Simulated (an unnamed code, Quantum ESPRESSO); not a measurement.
# Polarisability and absorbance of two-dimensional MoS2

A sheet has no bulk dielectric constant, so the results for MoS2 are given per area. The cell is first relaxed with the unnamed code.

Calculated with Quantum ESPRESSO 7.5; DFT, PBE, plane waves with norm-conserving potentials (PseudoDojo), scalar-relativistic, independent-particle optical response without local fields and without the non-local commutator.

## 1. The structure

The cell holds 3 atoms: 1 Mo and 2 S. Cell: a = 3.160 Å, b = 3.160 Å, c = 29.962 Å, α = 90.0°, β = 90.0°, γ = 60.0°. It derives from MoS2. One layer cut from layered MoS2. Vacuum lies along c. The height across the vacuum is the one that the program set for its solve, not the one typed.

Structure file:

```cif
data_structure
_symmetry_space_group_name_H-M 'P 1'
_symmetry_Int_Tables_number 1
_cell_length_a 3.1600
_cell_length_b 3.1600
_cell_length_c 29.9623
_cell_angle_alpha 90.000
_cell_angle_beta 90.000
_cell_angle_gamma 60.000
_cell_volume 259.11
loop_
_atom_site_label
_atom_site_type_symbol
_atom_site_fract_x
_atom_site_fract_y
_atom_site_fract_z
_atom_site_occupancy
Mo1 Mo 0.66667 0.66667 0.31852 1
S2 S 0.00000 0.00000 0.26700 1
S3 S 0.00000 0.00000 0.36984 1
```

## 2. Relaxation

The structure was built or cut out here, so it is relaxed before any spectrum is computed.

This step: DFT, PBE, plane-wave PAW, default files, scalar-relativistic, relaxation (unnamed code).

Input file input.yaml:

```yaml
crystal:
  lattice:
    - [3.1600000023, 0.0, 0.0]
    - [1.5800000012, 2.736640278, 0.0]
    - [0.0, 0.0, 19.08115]
  atoms:
    - { symbol: Mo, position: [0.6666666667, 0.6666666667, 0.50016115] }
    - { symbol: S, position: [0.0, 0.0, 0.41926194] }
    - { symbol: S, position: [0.0, 0.0, 0.58073806] }
  periodic: [true, true, false]
kpoints:
  mp_grid: { grid: [8, 8, 1] }
scf:
  occupations: { method: fermi_dirac, width: 0.05 }
hamiltonian:
  xc: pbe
output:
  forces: true
  stress: true
relax:
  f_tol: 0.02
  max_steps: 50
  cell: {}
```

Started as:

```bash
$ dft run input.yaml --threads 4 --pin off --max-ram 8192MiB --backend cpu --events-out ev --progress --plain --runs-dir out
```

Numbers of over 12 decimals in the logs are rounded to 6 here.

Log:

```text
Warning: crystal.periodic: the lattice vector that does not repeat stood 0.000° off the slab's normal, 19.081 Å along it as the deck builds it. The run solves the slab on a vector along the normal, 29.962 Å long, with every atom where it was (on the deck's vector they left 16.00 Å outside them, and the widest stretch free of ions among them is 1.54 Å). A fractional position that the run reports is one of the run's ce [...]
crystal.periodic: the lattice vector that does not repeat stood 0.000° off the slab's normal, 19.081 Å along it as the deck builds it. The run solves the slab on a vector along the normal, 29.962 Å long, with every atom where it was (on the deck's vector they left 16.00 Å outside them, and the widest stretch free of ions among them is 1.54 Å). A fractional position that the run reports is one of the run's cell, which [...]
Engine: dft, aarch64-unknown-linux-gnu
Pseudopotentials: kind: paw
Pseudopotential: Mo, paw, valence charge 14, recommended cutoff 420 eV (normal), Mo.paw
Pseudopotential: S, paw, valence charge 6, recommended cutoff 420 eV (normal), S.paw
Functional definition: PBE
  parameter kappa = 0.804
  parameter beta = 0.066725
  exchange = pbe_x(kappa = kappa, mu = beta*pi^2/3)
  correlation = pbe_c(beta = beta)
Crystal: 3 atoms, lattice volume = 259.107 Å³
Basis set: ecut = 420 eV, 4997 PW (Γ), exchange–correlation on 48×48×432 points (8 copies of the dense FFT grid, shifted against one another)
Bands: 17, of which v1, the nominal top of the filled ones, is band 13 counted from 1 (12 counted from 0)
Symmetry: 6 space group operations
Space group: P3m1 (ITA 156), of the structure as read, at distance tolerance 6.4e-5 Å
k-points: 10 of 64 (time reversal used)
Non-local potential: Mo, projectors of the file, l = 0: 3, l = 1: 2, l = 2: 2, l = 3: 1
Non-local potential: S, projectors of the file, l = 0: 2, l = 1: 2, l = 2: 2
PAW form: soft (Blöchl's): semilocal exchange-correlation on the pseudo side does not see the compensation charge
PAW one-centre angular grid: Mo, 590 points (default); XC on 64 Gauss nodes
PAW one-centre angular grid: S, 110 points (default); XC on 64 Gauss nodes
Initial density: superposition of atomic densities (neutral atoms: chi_scale 0, normalization atom), corrected by the library's trained network
Initial wavefunctions: pseudopotential atomic-orbital guess
Functional: x = pbe(κ = 0.804, μ = 0.219515), c = pbe(β = 0.066725)
SCF iter   1: F=—  HF=-6762.783549 eV  |F-HF|=—  |Δ(HF+E_count)|=         —  Δρ=2.57e-3  dr2=7.86e-3  ethr=1.77e-3  ⟨swp⟩=14.5  Hψ=1714  notcnv=0
preconditioner: auto → none  [insulator: Δε(μ)=1.825 eV  Ē_g=8.194 eV  σ=0.050 eV  W_gap=1.00  n_scr=16 (ndim 8)  ℏωp=9.8 eV  f_vac=0.766  D(μ)=0.00/eV (n_scr^D=0)  ε∞_Penn≈2.4]
SCF iter   2: F=—  HF=-6762.792383 eV  |F-HF|=—  |Δ(HF+E_count)|=   8.83e-3  Δρ=2.05e-3  dr2=2.17e-2  ethr=3.02e-5  ⟨swp⟩=3.6  Hψ=551  notcnv=0
SCF iter   3: F=—  HF=-6762.791218 eV  |F-HF|=—  |Δ(HF+E_count)|=   1.17e-3  Δρ=1.24e-3  dr2=5.07e-3  ethr=3.02e-5  ⟨swp⟩=3.0  Hψ=366  notcnv=0
SCF iter   4: F=—  HF=-6762.792479 eV  |F-HF|=—  |Δ(HF+E_count)|=   1.26e-3  Δρ=4.94e-4  dr2=2.69e-3  ethr=1.95e-5  ⟨swp⟩=2.5  Hψ=235  notcnv=0
SCF iter   5: F=—  HF=-6762.792410 eV  |F-HF|=—  |Δ(HF+E_count)|=   6.98e-5  Δρ=1.33e-4  dr2=2.82e-5  ethr=1.03e-5  ⟨swp⟩=2.5  Hψ=232  notcnv=0
SCF iter   6: F=—  HF=-6762.792441 eV  |F-HF|=—  |Δ(HF+E_count)|=   3.18e-5  Δρ=5.65e-5  dr2=4.94e-6  ethr=1.09e-7  ⟨swp⟩=4.2  Hψ=431  notcnv=0
SCF iter   7: F=—  HF=-6762.792444 eV  |F-HF|=—  |Δ(HF+E_count)|=   2.50e-6  Δρ=1.04e-5  dr2=3.89e-7  ethr=1.90e-8  ⟨swp⟩=3.4  Hψ=345  notcnv=0
SCF iter   8: F=-6762.792444 eV  HF=-6762.792444 eV  |F-HF|=1.50e-7  |Δ(HF+E_count)|=   2.54e-7  Δρ=3.48e-6  dr2=1.60e-8  ethr=3.85e-10  ⟨swp⟩=7.7  Hψ=889  notcnv=0
SCF 1 converged in 8 iterations: F = -6762.792444 eV  dr2 = 1.60e-8
  greatest PAW one-centre occupation: 0.998 electrons in one spin orbital (limit 2), on the Mo atom at site 0 (counted from 0), in its partial waves of l = 0
relax step   1: F+E_penalty+E_count = -6762.79244425 eV  Δ(F+E_penalty+E_count) = +0.000e0 eV  max|allowed force component| = 6.409e-1 eV/Å  Δτ_max = 0.0000 Å  P = +2.498 N/m  Ω = 259.107 Å³  fix = [c, alpha, beta]  reactions: c +0.000 N/m  (8 SCF iters, dr2 threshold 1.00e-7 eV, accepted)
Crystal: 3 atoms, lattice volume = 261.956 Å³
Basis set: ecut = 420 eV, 5129 PW (Γ), exchange–correlation on 48×48×432 points (8 copies of the dense FFT grid, shifted against one another)
Initial density: handed on by an earlier stage of this run
Initial wavefunctions: those handed on with the density
iter 1 solved again at ethr=4.34e-5 eV; its pass at ethr=3.10e-3 eV (dr2=1.13e-2 eV) is discarded
SCF iter   1: F=—  HF=-6762.815729 eV  |F-HF|=—  |Δ(HF+E_count)|=         —  Δρ=1.42e-3  dr2=1.08e-2  ethr=4.34e-5  ⟨swp⟩=2.2  Hψ=1513  notcnv=0
preconditioner: auto → none  [insulator: Δε(μ)=1.957 eV  Ē_g=8.021 eV  σ=0.050 eV  W_gap=1.00  n_scr=16 (ndim 8)  ℏωp=9.7 eV  f_vac=0.765  D(μ)=0.00/eV (n_scr^D=0)  ε∞_Penn≈2.5]
SCF iter   2: F=—  HF=-6762.820820 eV  |F-HF|=—  |Δ(HF+E_count)|=   5.09e-3  Δρ=2.39e-3  dr2=5.04e-2  ethr=4.14e-5  ⟨swp⟩=3.1  Hψ=400  notcnv=0  recentre
SCF iter   3: F=—  HF=-6762.814250 eV  |F-HF|=—  |Δ(HF+E_count)|=   6.57e-3  Δρ=7.22e-4  dr2=2.00e-3  ethr=4.14e-5  ⟨swp⟩=3.2  Hψ=379  notcnv=0
SCF iter   4: F=—  HF=-6762.814554 eV  |F-HF|=—  |Δ(HF+E_count)|=   3.04e-4  Δρ=4.80e-4  dr2=6.33e-3  ethr=7.69e-6  ⟨swp⟩=2.8  Hψ=355  notcnv=0  recentre
SCF iter   5: F=—  HF=-6762.814000 eV  |F-HF|=—  |Δ(HF+E_count)|=   5.54e-4  Δρ=2.09e-4  dr2=6.87e-5  ethr=7.69e-6  ⟨swp⟩=2.4  Hψ=223  notcnv=0
SCF iter   6: F=—  HF=-6762.813976 eV  |F-HF|=—  |Δ(HF+E_count)|=   2.38e-5  Δρ=7.84e-5  dr2=8.68e-6  ethr=2.64e-7  ⟨swp⟩=3.7  Hψ=376  notcnv=0
SCF iter   7: F=—  HF=-6762.813977 eV  |F-HF|=—  |Δ(HF+E_count)|=   6.10e-7  Δρ=3.11e-5  dr2=1.27e-6  ethr=3.34e-8  ⟨swp⟩=2.6  Hψ=293  notcnv=0
SCF iter   8: F=-6762.813977 eV  HF=-6762.813977 eV  |F-HF|=6.77e-8  |Δ(HF+E_count)|=   1.22e-7  Δρ=6.46e-6  dr2=1.06e-7  ethr=1.15e-9  ⟨swp⟩=7.4  Hψ=849  notcnv=0
SCF 2 converged in 8 iterations: F = -6762.813977 eV  dr2 = 1.06e-7
relax step   2: F+E_penalty+E_count = -6762.81397715 eV  Δ(F+E_penalty+E_count) = -2.153e-2 eV  max|allowed force component| = 1.581e-1 eV/Å  Δτ_max = 0.0340 Å  P = +0.086 N/m  Ω = 261.956 Å³  energy of the carried Pulay correction = -6.586e-5 eV  fix = [c, alpha, beta]  reactions: c +0.000 N/m  (8 SCF iters, dr2 threshold 3.00e-7 eV, accepted)
Crystal: 3 atoms, lattice volume = 263.815 Å³
Basis set: ecut = 420 eV, 5225 PW (Γ), exchange–correlation on 48×48×432 points (8 copies of the dense FFT grid, shifted against one another)
iter 1 solved again at ethr=2.36e-6 eV; its pass at ethr=3.10e-3 eV (dr2=6.13e-4 eV) is discarded
SCF iter   1: F=—  HF=-6762.815716 eV  |F-HF|=—  |Δ(HF+E_count)|=         —  Δρ=4.77e-4  dr2=5.78e-4  ethr=2.36e-6  ⟨swp⟩=4.6  Hψ=1668  notcnv=0
preconditioner: auto → none  [insulator: Δε(μ)=1.806 eV  Ē_g=8.008 eV  σ=0.050 eV  W_gap=1.00  n_scr=16 (ndim 8)  ℏωp=9.7 eV  f_vac=0.767  D(μ)=0.00/eV (n_scr^D=0)  ε∞_Penn≈2.5]
SCF iter   2: F=—  HF=-6762.815615 eV  |F-HF|=—  |Δ(HF+E_count)|=   1.01e-4  Δρ=2.77e-4  dr2=3.45e-4  ethr=2.22e-6  ⟨swp⟩=3.1  Hψ=340  notcnv=0
SCF iter   3: F=—  HF=-6762.815644 eV  |F-HF|=—  |Δ(HF+E_count)|=   2.89e-5  Δρ=2.85e-4  dr2=6.02e-4  ethr=1.33e-6  ⟨swp⟩=2.8  Hψ=313  notcnv=0
SCF iter   4: F=—  HF=-6762.815566 eV  |F-HF|=—  |Δ(HF+E_count)|=   7.82e-5  Δρ=8.07e-5  dr2=1.68e-5  ethr=1.33e-6  ⟨swp⟩=3.0  Hψ=261  notcnv=0
SCF iter   5: F=—  HF=-6762.815571 eV  |F-HF|=—  |Δ(HF+E_count)|=   4.65e-6  Δρ=7.44e-5  dr2=1.68e-4  ethr=6.44e-8  ⟨swp⟩=4.0  Hψ=425  notcnv=0
SCF iter   6: F=—  HF=-6762.815556 eV  |F-HF|=—  |Δ(HF+E_count)|=   1.48e-5  Δρ=1.42e-5  dr2=3.69e-7  ethr=6.44e-8  ⟨swp⟩=2.4  Hψ=234  notcnv=0
SCF iter   7: F=-6762.815556 eV  HF=-6762.815556 eV  |F-HF|=1.30e-7  |Δ(HF+E_count)|=   1.04e-7  Δρ=5.98e-6  dr2=1.46e-7  ethr=1.15e-9  ⟨swp⟩=7.7  Hψ=863  notcnv=0
SCF 3 converged in 7 iterations: F = -6762.815556 eV  dr2 = 1.46e-7
relax step   3: F+E_penalty+E_count = -6762.81555592 eV  Δ(F+E_penalty+E_count) = -1.579e-3 eV  max|allowed force component| = 1.362e-2 eV/Å  Δτ_max = 0.0127 Å  P = -0.179 N/m  Ω = 263.815 Å³  energy of the carried Pulay correction = -1.085e-4 eV  fix = [c, alpha, beta]  reactions: c -0.000 N/m  (7 SCF iters, dr2 threshold 3.00e-7 eV, accepted)
[...]
relax step   4: F+E_penalty+E_count = -6762.81571277 eV  Δ(F+E_penalty+E_count) = -1.568e-4 eV  max|allowed force component| = 1.048e-3 eV/Å  Δτ_max = 0.0020 Å  P = -0.005 N/m  Ω = 263.181 Å³  energy of the carried Pulay correction = -9.396e-5 eV  fix = [c, alpha, beta]  reactions: c -0.000 N/m  (8 SCF iters, dr2 threshold 4.70e-8 eV, accepted)
Initial wavefunctions: pseudopotential atomic-orbital guess (no wavefunctions were taken with the density)
iter 1 solved again at ethr=1.46e-7 eV; its pass at ethr=3.10e-3 eV (dr2=3.80e-5 eV) is discarded
SCF iter   1: F=—  HF=-6762.815525 eV  |F-HF|=—  |Δ(HF+E_count)|=         —  Δρ=3.12e-5  dr2=8.92e-8  ethr=1.46e-7  ⟨swp⟩=6.6  Hψ=2584  notcnv=0
preconditioner: auto → none  [insulator: Δε(μ)=1.835 eV  Ē_g=8.020 eV  σ=0.050 eV  W_gap=1.00  n_scr=16 (ndim 8)  ℏωp=9.7 eV  f_vac=0.766  D(μ)=0.00/eV (n_scr^D=0)  ε∞_Penn≈2.5]
SCF iter   2: F=—  HF=-6762.815694 eV  |F-HF|=—  |Δ(HF+E_count)|=   1.69e-4  Δρ=1.56e-5  dr2=7.05e-8  ethr=3.43e-10  ⟨swp⟩=4.6  Hψ=479  notcnv=0
SCF iter   3: F=—  HF=-6762.815774 eV  |F-HF|=—  |Δ(HF+E_count)|=   7.99e-5  Δρ=8.85e-6  dr2=1.30e-6  ethr=2.71e-10  ⟨swp⟩=4.0  Hψ=369  notcnv=0  recentre
SCF iter   4: F=—  HF=-6762.815804 eV  |F-HF|=—  |Δ(HF+E_count)|=   3.00e-5  Δρ=1.16e-6  dr2=8.06e-9  ethr=2.71e-10  ⟨swp⟩=3.8  Hψ=347  notcnv=0
SCF iter   5: F=—  HF=-6762.815804 eV  |F-HF|=—  |Δ(HF+E_count)|=   3.21e-7  Δρ=8.87e-7  dr2=5.08e-10  ethr=3.10e-11  ⟨swp⟩=3.2  Hψ=353  notcnv=0
SCF iter   6: F=—  HF=-6762.815805 eV  |F-HF|=—  |Δ(HF+E_count)|=   6.19e-7  Δρ=5.29e-7  dr2=1.04e-10  ethr=1.96e-12  ⟨swp⟩=3.4  Hψ=375  notcnv=0
SCF iter   7: F=—  HF=-6762.815806 eV  |F-HF|=—  |Δ(HF+E_count)|=   7.64e-7  Δρ=9.19e-8  dr2=3.12e-11  ethr=1.00e-12  ⟨swp⟩=2.9  Hψ=272  notcnv=0
SCF iter   8: F=-6762.815806 eV  HF=-6762.815806 eV  |F-HF|=4.55e-10  |Δ(HF+E_count)|=   5.56e-8  Δρ=2.01e-8  dr2=8.62e-13  ethr=1.00e-12  ⟨swp⟩=10.0  Hψ=1113  notcnv=0
SCF 5 converged in 8 iterations: F = -6762.815806 eV  dr2 = 8.62e-13
relax step   5: F+E_penalty+E_count = -6762.81580573 eV  Δ(F+E_penalty+E_count) = -9.296e-5 eV  max|allowed force component| = 1.086e-3 eV/Å  Δτ_max = 0.0000 Å  P = -0.006 N/m  Ω = 263.181 Å³  fix = [c, alpha, beta]  reactions: c -0.000 N/m  stress off target by 5.54e-3 N/m on what of the cell is left free  SCF on the basis re-selected at this cell (its energy is not comparable with the rows above)  (8 SCF iters)
basis re-selected at this cell: Δ(F+E_penalty+E_count) = -9.296e-5 eV, ΔP = -0.000 N/m vs the last step (what re-selecting the basis moved, of the pressure what is left beyond the Pulay correction that the steps carried, after the strain that the cell walked since its last selection, with what the two solves' SCF thresholds leave and, on support functions, any second-order correction that the steps lacked; it is no m [...]
SCF converged after 8 iterations
Free energy (F): -6762.815806 eV
Harris-Foulkes:  -6762.815806 eV  (|F-HF|=4.55e-10)
Internal energy: -6762.815806 eV  (E = F + TS)
E sigma→0 (E₀):  -6762.815806 eV
Fermi energy:    -5.056779 eV
--- Per-component energies (eV) ---
  E_band       = -576.065453
  E_kinetic    = 654.891417
  E_local      = -44008.345831  (includes V_loc(G=0)·N_el)
  E_nonlocal   = 199.060618
  E_hartree    = 21567.968745
  E_xc         = -378.033299
  E_vxc        = -404.341710  (∫ρ·V_xc dr)
  E_paw        = -4401.470336  (= ΣΔE_a)
  E_vpaw       = -153.267436  (= ΣTr[D̂ρ^β])
  E_aug_tail   = 0.000043  (compensation charges beyond the density's cutoff)
  E_ewald      = 19603.112836
  E_smearing   = -0.000000  (= −TS)
  E_closure    = -0.000000  (closes the sum)
  Σ components = -6762.815806   (vs F -6762.815806, Δ=0.00e0)
--- Forces (eV/Å), atoms counted from 1 ---
  atom   1  Mo    -0.00000000    -0.00000000     0.00049388
  atom   2  S      0.00000000    -0.00000000     0.00059186
  atom   3  S     -0.00000000    -0.00000000    -0.00108560
  max |Σ_I F_I| component: 1.38e-7 eV/Å
--- 2D stress c σ (N/m, compression-positive) ---
       -0.005539       0.000000      -0.000000
        0.000000      -0.005539      -0.000000
       -0.000000      -0.000000      -0.000000
  P = ½ c Tr σ = -0.0055 N/m
--- Relaxed structure (4 steps of the walk, 4 accepted, 1 SCFs on fresh bases) ---
  F+E_penalty+E_count = -6762.81580573 eV   max|allowed force component| = 1.086e-3 eV/Å   (the final SCF, on the basis selected at the relaxed cell)
  cell:  # Å, volume = 263.1807 Å³
    - [3.184741, -2.909349966136914e-11, 0]
    - [1.592370, 2.758067, 0]
    - [0, 0, 29.962300134276]
  atoms:
    - { symbol: Mo, position: [0.666667, 0.666667, 0.318453] }
    - { symbol: S, position: [-9.251858538650678e-17, -1.4391779949442987e-17, 0.266297] }
    - { symbol: S, position: [-9.251858538650678e-17, -1.4391779949442987e-17, 0.370610] }
```

It took 5.4 s on 4 threads of Arm Neoverse V2, shared host; peak memory 0.47 GiB; 20 s of CPU time.

With the open boundary the program solves in a cell lengthened to 30.0 Å along the normal; volumes below are of that cell.

Step by step:

```
step  energy less that of the first step (eV)  largest force component (eV/Å)  volume (Å³)
   1                                   0.0000                          0.6409       259.11
   2                                  -0.0215                          0.1581       261.96
   3                                  -0.0231                          0.0136       263.81
   4                                  -0.0233                          0.0010       263.18
  5*                                  -0.0234                          0.0011       263.18
```

Relaxation steps marked * repeat the geometry before them on a plane-wave basis chosen anew for their cell, so energy and pressure can jump there.

Forces are held to the 6 operations that the run works with; a distortion that breaks them can't arise in this run.

```
cell as run  before  after  change
      a (Å)   3.160  3.185  +0.8 %
      b (Å)   3.160  3.185  +0.8 %
```

The atoms that moved most (Å, along periodic axes as changes of fractional coordinates times the final cell, across vacuum about the mean position):

```
atom     dx     dy      dz  length
  S3  0.000  0.000   0.023   0.023
  S2  0.000  0.000  -0.021   0.021
```

The relaxed structure:

```cif
data_structure
_symmetry_space_group_name_H-M 'P 1'
_symmetry_Int_Tables_number 1
_cell_length_a 3.1847
_cell_length_b 3.1847
_cell_length_c 29.9623
_cell_angle_alpha 90.000
_cell_angle_beta 90.000
_cell_angle_gamma 60.000
_cell_volume 263.18
loop_
_atom_site_label
_atom_site_type_symbol
_atom_site_fract_x
_atom_site_fract_y
_atom_site_fract_z
_atom_site_occupancy
Mo1 Mo 0.66667 0.66667 0.31845 1
S2 S 0.00000 0.00000 0.26630 1
S3 S 0.00000 0.00000 0.37061 1
```

The relaxation ends with a largest force component of 0.0011 eV/Å.

[end of part 1 of 4]

[Machine, clock, banner and «Message from routine» lines are left out of the logs.]

[Logs are printed without paths, hosts, clocks, repeated set-up lines and the standing remarks that a program may print on its own settings, such as how far it seeks lower states.]

[Hosts, paths, dates, database ids (printed as entryN), source tags and the programs' standing remarks are cut or masked in the printed files.]
